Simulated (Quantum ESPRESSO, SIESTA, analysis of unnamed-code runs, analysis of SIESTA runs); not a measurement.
# CaF2 (Fm-3m):Y_Ca, a ladder of methods on one cell (SIESTA), part 3 of 3

Question: at which Fermi levels does Y_Ca in CaF2 (Fm-3m) change its charge, and how much of the answer depends on the k-points? The model is a cell of 81 host atoms with 1 Ca taken out and 1 Y put in.

SIESTA 5.4.2; SIESTA numerical-orbital DFT, PBEsol, DZP basis, PseudoDojo 0.4.1 potentials converted to PSML; charged supercells in a uniform background, point-charge correction with alignment at far sites.

So far. Step 2 (Band edges): The gap at this level is 6.52 eV.

## 3. Relaxing each charge state (continued)

Level of this step: SIESTA numerical-orbital DFT, PBEsol, DZP basis, PseudoDojo 0.4.1 potentials converted to PSML; relaxation of all atoms of a defect supercell (SIESTA).

Valence density in the ac plane at fractional y = 0.667, through the centre, with atoms of Ca and Y within 0.45 Å of it. It is the smooth field of the valence electrons, not physical close to the nuclei.

Values in e/Å³, 13 rows by 16 columns, each cell a mean:
```
3.0 0.8 0.1 0.2 0.6 2.7 1.8 0.2 0.3 0.3 2.1 2.8 0.3 0.2 0.3 1.3
0.2 0.2 0.2 0.6 0.4 0.1 0.2 0.1 0.4 0.5 0.1 0.2 0.1 0.2 0.6 0.2
0.1 0.4 0.4 0.2 0.3 0.2 0.4 0.4 0.1 0.2 0.1 0.2 0.5 0.2 0.2 0.2
1.5 0.3 0.4 0.3 1.8 1.8 0.6 0.4 0.2 0.8 2.7 1.0 0.3 0.2 0.4 2.6
3.7 0.8 0.1 0.2 1.3 1.9 2.0 0.2 0.2 0.5 3.0 3.4 0.3 0.1 0.2 2.4
0.6 0.3 0.2 0.6 0.4 0.6 0.7 0.2 0.6 0.4 0.3 0.6 0.2 0.3 0.5 0.2
0.1 0.4 0.2 0.2 0.2 0.1 0.4 0.4 0.2 0.2 0.1 0.2 0.4 0.1 0.2 0.2
0.6 0.4 0.4 0.2 0.9 0.9 0.3 0.5 0.2 0.5 1.2 0.3 0.5 0.3 0.3 1.3
3.5 0.6 0.1 0.1 2.2 3.8 1.6 0.1 0.1 0.8 3.8 2.8 0.2 0.1 0.3 3.3
1.8 0.6 0.2 0.4 0.3 1.6 1.2 0.2 0.4 0.3 1.0 1.8 0.3 0.3 0.4 0.5
0.1 0.2 0.1 0.3 0.3 0.1 0.2 0.2 0.3 0.4 0.1 0.2 0.2 0.2 0.4 0.2
0.2 0.5 0.4 0.1 0.4 0.3 0.3 0.5 0.2 0.3 0.4 0.2 0.5 0.2 0.2 0.5
2.5 0.4 0.2 0.2 2.3 3.2 1.0 0.2 0.1 1.1 3.5 1.8 0.2 0.2 0.4 3.4
```
Columns run along a (11.7 Å), rows up along c (11.7 Å). Atoms in or near the plane, at fractional coordinates: Ca at (0.00, 0.00), Ca at (0.00, 0.33), Ca at (0.00, 0.67), Ca at (0.33, 0.00), Ca at (0.33, 0.33), Y at (0.33, 0.67), Ca at (0.67, 0.00), Ca at (0.67, 0.33), Ca at (0.67, 0.67).

The states that were run, at one point at (¼, ¼, ¼), on 1 MPI rank of Arm Neoverse V1, shared host:

| charge | moment (μB) | outcome | structures computed | largest displacement of a host atom from its site (Å) | lowest empty less highest filled level (eV) |
| --- | --- | --- | --- | --- | --- |
| +1 | 0 | converged | 7 | 0.11 | 6.77 |
| 0 | 1 | converged | 9 | 0.11 | 0.07 |

Against the host's sites the lattice moves most at charge +1 (0.11 Å); the smallest move among the states is 0.11 Å.

## 4. Corrections and levels

A charged cell interacts with its images and the background. The point-charge term, screened by the static dielectric constant, takes that out, and the potential far from the defect is aligned with the host's.

By state, in eV; the first energy still holds the atoms taken out or put in:

| charge | moment (μB) | energy over the host, electrons at the valence top | point-charge term | potential shift at far sites | its spread | correction |
| --- | --- | --- | --- | --- | --- | --- |
| 0 | 1 | -57.992 | 0.000 | - | - | 0.000 |
| +1 | 0 | -64.652 | 0.247 | 0.010 | 0.049 | 0.257 |

Potentials at atomic sites for charge +1, some of the atoms; distances and the model charge refer to the site on which the defect was built:

| atom | distance from that site (Å) | potential less the host's (eV) | point-charge model (eV) |
| --- | --- | --- | --- |
| F45 | 2.274 | -0.702 | -0.306 |
| Ca43 | 3.913 | -0.041 | -0.013 |
| Ca7 | 3.922 | -0.047 | -0.013 |
| F32 | 4.542 | 0.040 | 0.035 |
| F9 | 4.547 | 0.037 | 0.035 |
| F6 | 4.550 | 0.036 | 0.035 |
| Ca4 | 5.509 | 0.114 | 0.083 |
| F75 | 6.002 | 0.021 | 0.069 |
| Ca40 | 6.746 | 0.136 | 0.083 |
| F60 | 7.153 | 0.150 | 0.102 |

Over the charge states the far sites scatter by a standard deviation of up to 0.05 eV about the model once its mean shift is taken off, which is the uncertainty of the alignment.

So at this level: (+1/0) at 6.40 eV (6.66 without the correction), in a gap of 6.52 eV. Before or after the correction (+1/0) lies near a band edge or past it: the carrier may then sit in a band, where the correction doesn't apply, so this need not be the level of a bound state. At charge 0, 50 % of the majority spin lies within 4 Å of the centre, against 46 % for an even spread, which points to a carrier spread as in a band; the levels next to it are then no levels of a bound state.

## 5. SIESTA, PBEsol, DZP, 2×2×2

The k-points change from one point at (¼, ¼, ¼) to 2×2×2 shifted by half a step on the same structures. A defect state disperses through its periodic images, and a carrier in a host band fills it differently at other k-points; both move the energies of the states that hold these electrons.

Input file defect.fdf:

```
SystemName                      Ca26YF54
SystemLabel                     defect
NumberOfSpecies                 3
NumberOfAtoms                   81
%block ChemicalSpeciesLabel
  1   20 Ca
  2    9 F
  3   39 Y
%endblock ChemicalSpeciesLabel
LatticeConstant                 1.0 Ang
%block LatticeVectors
     0.000474000     8.266131000     8.266131000
     8.266131000     0.000474000     8.266131000
     8.266131000     8.266131000     0.000474000
%endblock LatticeVectors
AtomicCoordinatesFormat         Fractional
%block AtomicCoordinatesAndAtomicSpecies
     0.000075191    -0.000062487    -0.000034419  1
     0.249589013     0.250830415     0.249890623  2
[... 11 atom lines left out ...]
     0.252516177     0.587493300     0.587803015  2
[... 12 atom lines left out ...]
     0.094487899     0.747127006     0.746722440  2
[... 17 atom lines left out ...]
     0.413691285     0.428411349     0.745390991  2
[... 5 atom lines left out ...]
     0.412390747     0.746624433     0.427620874  2
     0.333414799     0.667274648     0.666534477  3
[... 1 atom line left out ...]
     0.413125395     0.746133285     0.746608141  2
[... 26 atom lines left out ...]
     0.750007559     0.750004898     0.750065994  2
%endblock AtomicCoordinatesAndAtomicSpecies
%block kgrid.MonkhorstPack
    2   0   0  0.50
    0   2   0  0.50
    0   0   2  0.50
%endblock kgrid.MonkhorstPack
XC.Functional                   GGA
XC.Authors                      PBEsol
PAO.BasisSize                   DZP
PAO.EnergyShift                 0.005 Ry
Mesh.Cutoff                     300 Ry
NetCharge                       1.0
OccupationFunction              FD
ElectronicTemperature           0.01 eV
MaxSCFIterations                150
SCF.MustConverge                true
SCF.Mixer.Method                Pulay
SCF.Mixer.Weight                0.2
SCF.Mixer.History               10
SCF.DM.Tolerance                1.0e-4
SCF.H.Tolerance                 1.0e-3 eV
WriteForces                     true
Charge.Mulliken                 end
SaveRho                         true
SaveElectrostaticPotential      true
Charge.Hirshfeld                end
Charge.Voronoi                  end
```

The run is started by

```sh
OMP_NUM_THREADS=1 siesta defect.fdf > defect.out
```

Log:

```text
Version         : 5.4.2

                           ***********************
                           *  WELCOME TO SIESTA  *
                           ***********************

[...]
reinit: Reading from file defect.fdf

reinit: -----------------------------------------------------------------------
reinit: System Name: Ca26YF54
reinit: -----------------------------------------------------------------------
reinit: System Label: defect
reinit: -----------------------------------------------------------------------

initatom: Reading input for the pseudopotentials and atomic orbitals ----------
Species number:   1 Atomic number:   20 Label: Ca
Species number:   2 Atomic number:    9 Label: F
Species number:   3 Atomic number:   39 Label: Y

[... pseudopotential checks and orbital generation ...]

prinput: Basis input

PAO.BasisType split

%block ChemicalSpeciesLabel
    1   20 Ca                      # Species index, atomic number, species label
    2    9 F                       # Species index, atomic number, species label
    3   39 Y                       # Species index, atomic number, species label
%endblock ChemicalSpeciesLabel

%block PAO.Basis                 # Define Basis set
# WARNING: This information might be incomplete!
Ca                    4                    # Species label, number of l-shells
 n=3   0   1                         # n, l, Nzeta
   3.400
   1.000
 n=4   0   2                         # n, l, Nzeta
   9.113      6.702
   1.000      1.000
 n=3   1   1                         # n, l, Nzeta
   3.897
[...]
F                     2                    # Species label, number of l-shells
[...]
3.462      2.100
[...]
3   -0.005694    0.011475    0.013343
[...]
80   -0.018330   -0.000410    0.009526
    81    0.003102   -0.002571    0.003594
   Tot    0.038817   -0.004519   -0.000914
   Max    0.035833
   Res    0.010817    sqrt( Sum f_i^2 / 3N )
   Max    0.035833    constrained
[...]
Stress tensor Voigt[x,y,z,yz,xz,xy] (kbar):       -1.97       -2.07       -2.08       -0.13       -0.08       -0.08
(Free)E + p*V (eV/cell)   -64673.6659
Target enthalpy (eV/cell)   -64675.1050
[...]
siesta: Final energy (eV):
siesta:  Band Struct. =  -13797.928431
siesta:       Kinetic =   33496.529274
siesta:       Hartree =   16599.962157
siesta:         Exch. =  -12470.579759
siesta:         Corr. =    -913.485630
siesta:   Exch.-corr. =  -13384.065389
siesta:  Ion-electron =  -66299.303506
siesta:       Ion-ion =  -35088.227551
siesta:         Total =  -64675.105016
siesta:         Fermi =      -9.237365
[...]
siesta: Stress tensor (static) (eV/Ang**3):
siesta:    -0.001228   -0.000050   -0.000048
siesta:    -0.000050   -0.001294   -0.000083
siesta:    -0.000048   -0.000083   -0.001300
[...]
siesta: Cell volume =       1129.534472 Ang**3
[...]
siesta: Pressure (static):
siesta:                Solid            Molecule  Units
siesta:           0.00001388          0.00001729  Ry/Bohr**3
siesta:           0.00127406          0.00158724  eV/Ang**3
siesta:           2.04126680          2.54303614  kBar
[...]
mulliken: Qtot =      648.000

Mulliken Atomic Populations:
Atom #   charge [q] valence [e]  Species
     1     1.293222    8.706778  Ca
     2    -0.650263    7.650263  F
     3    -0.645097    7.645097  F
     4     1.293587    8.706413  Ca
     5    -0.650532    7.650532  F
[...]
7     1.320316    8.679684  Ca
[...]
52     1.186631    9.813369  Y
[...]
76     1.320415    8.679585  Ca
[...]
79     1.320108    8.679892  Ca
    80    -0.642500    7.642500  F
    81    -0.650455    7.650455  F
 Total     1.000000

[...]
Job completed
```

On the kept structures the largest force at this level is 0.05 eV/Å, so they are close to rest here too.

At charge 0 filled and empty levels, counted over both spins and all k-points, touch or overlap: the last carrier shares a level or a band, or the held moment keeps an electron of one spin above an empty level of the other.

By state, in eV; the first energy still holds the atoms taken out or put in:

| charge | moment (μB) | energy over the host, electrons at the valence top | point-charge term | potential shift at far sites | its spread | correction |
| --- | --- | --- | --- | --- | --- | --- |
| 0 | 1 | -57.625 | 0.000 | - | - | 0.000 |
| +1 | 0 | -64.645 | 0.247 | 0.011 | 0.049 | 0.258 |

Against the first level the gap goes from 6.52 to 6.52 eV, and the level that moves most, (+1/0), from 6.40 to 6.76 eV. Both gaps come from the dense mesh of the unit cell, so this step does not test the gap. At charge 0, 51 % of the majority spin lies within 4 Å of the centre, against 46 % for an even spread, which points to a carrier spread as in a band; the levels next to it are then no levels of a bound state.

## 6. Side by side

Gap and levels in eV, each above its own valence top:

| level of method | gap | (+1/0) | runs |
| --- | --- | --- | --- |
| SIESTA, PBEsol, DZP, k = ¼ | 6.52 | 6.40 | relaxations |
| SIESTA, PBEsol, DZP, 2×2×2 | 6.52 | 6.76 | single points |

Values below zero or above the gap of their row lie outside the gap.

## 7. Results

| Item | Value |
| --- | --- |
| gap of the host (SIESTA, PBEsol) | 6.52 eV |
| level (plus 1/0), SIESTA, PBEsol, DZP, k = ¼ | 6.40 eV above the valence top, near a band edge before or after the correction |

What this shows: At the level trusted most (SIESTA, PBEsol, DZP, 2×2×2) no transition falls inside the gap of 6.52 eV: charge +1 is lowest across it. (+1/0) reaches a band edge before or after the correction; the carrier may then sit in a band, where the point-charge correction doesn't apply and the value depends on how these k-points fill the band, which is not corrected here. Formation energies are not given at the first level: a reference phase is missing there, or was set aside because this basis describes it badly (a cell off by over 15 % in volume, or a metal left under stress). Only the charges 0 and +1 were placed; others may be stable too. SIESTA's default basis gives Ca no d functions, which their compounds' conduction bands and lattices need. Keep in mind: PBEsol makes the gap too small and tends to spread out bound carriers.

[Logs are printed without paths, hosts, clocks, repeated set-up lines and the standing remarks that a program may print on its own settings, such as how far it seeks lower states.]

[Hosts, paths, dates, database ids (printed as entryN), source tags and the programs' standing remarks are cut or masked in the printed files.]

[For some hosts the program warned that the k-mesh of the response run may be too coarse for force constants and the static dielectric constant; such warnings are not shown here.]

[Charge tables in the logs are Mulliken or Hirshfeld populations, whose sizes and signs can differ; where basis functions stand at a vacancy, SIESTA counts their charge against the missing atom's valence.]

[In relaxation paths of CP2K, step 0 can be the structure after the first move, since the trajectory file begins there, and the last row can be the final structure solved once more.]

[This study's Quantum ESPRESSO runs used version 7.5.]
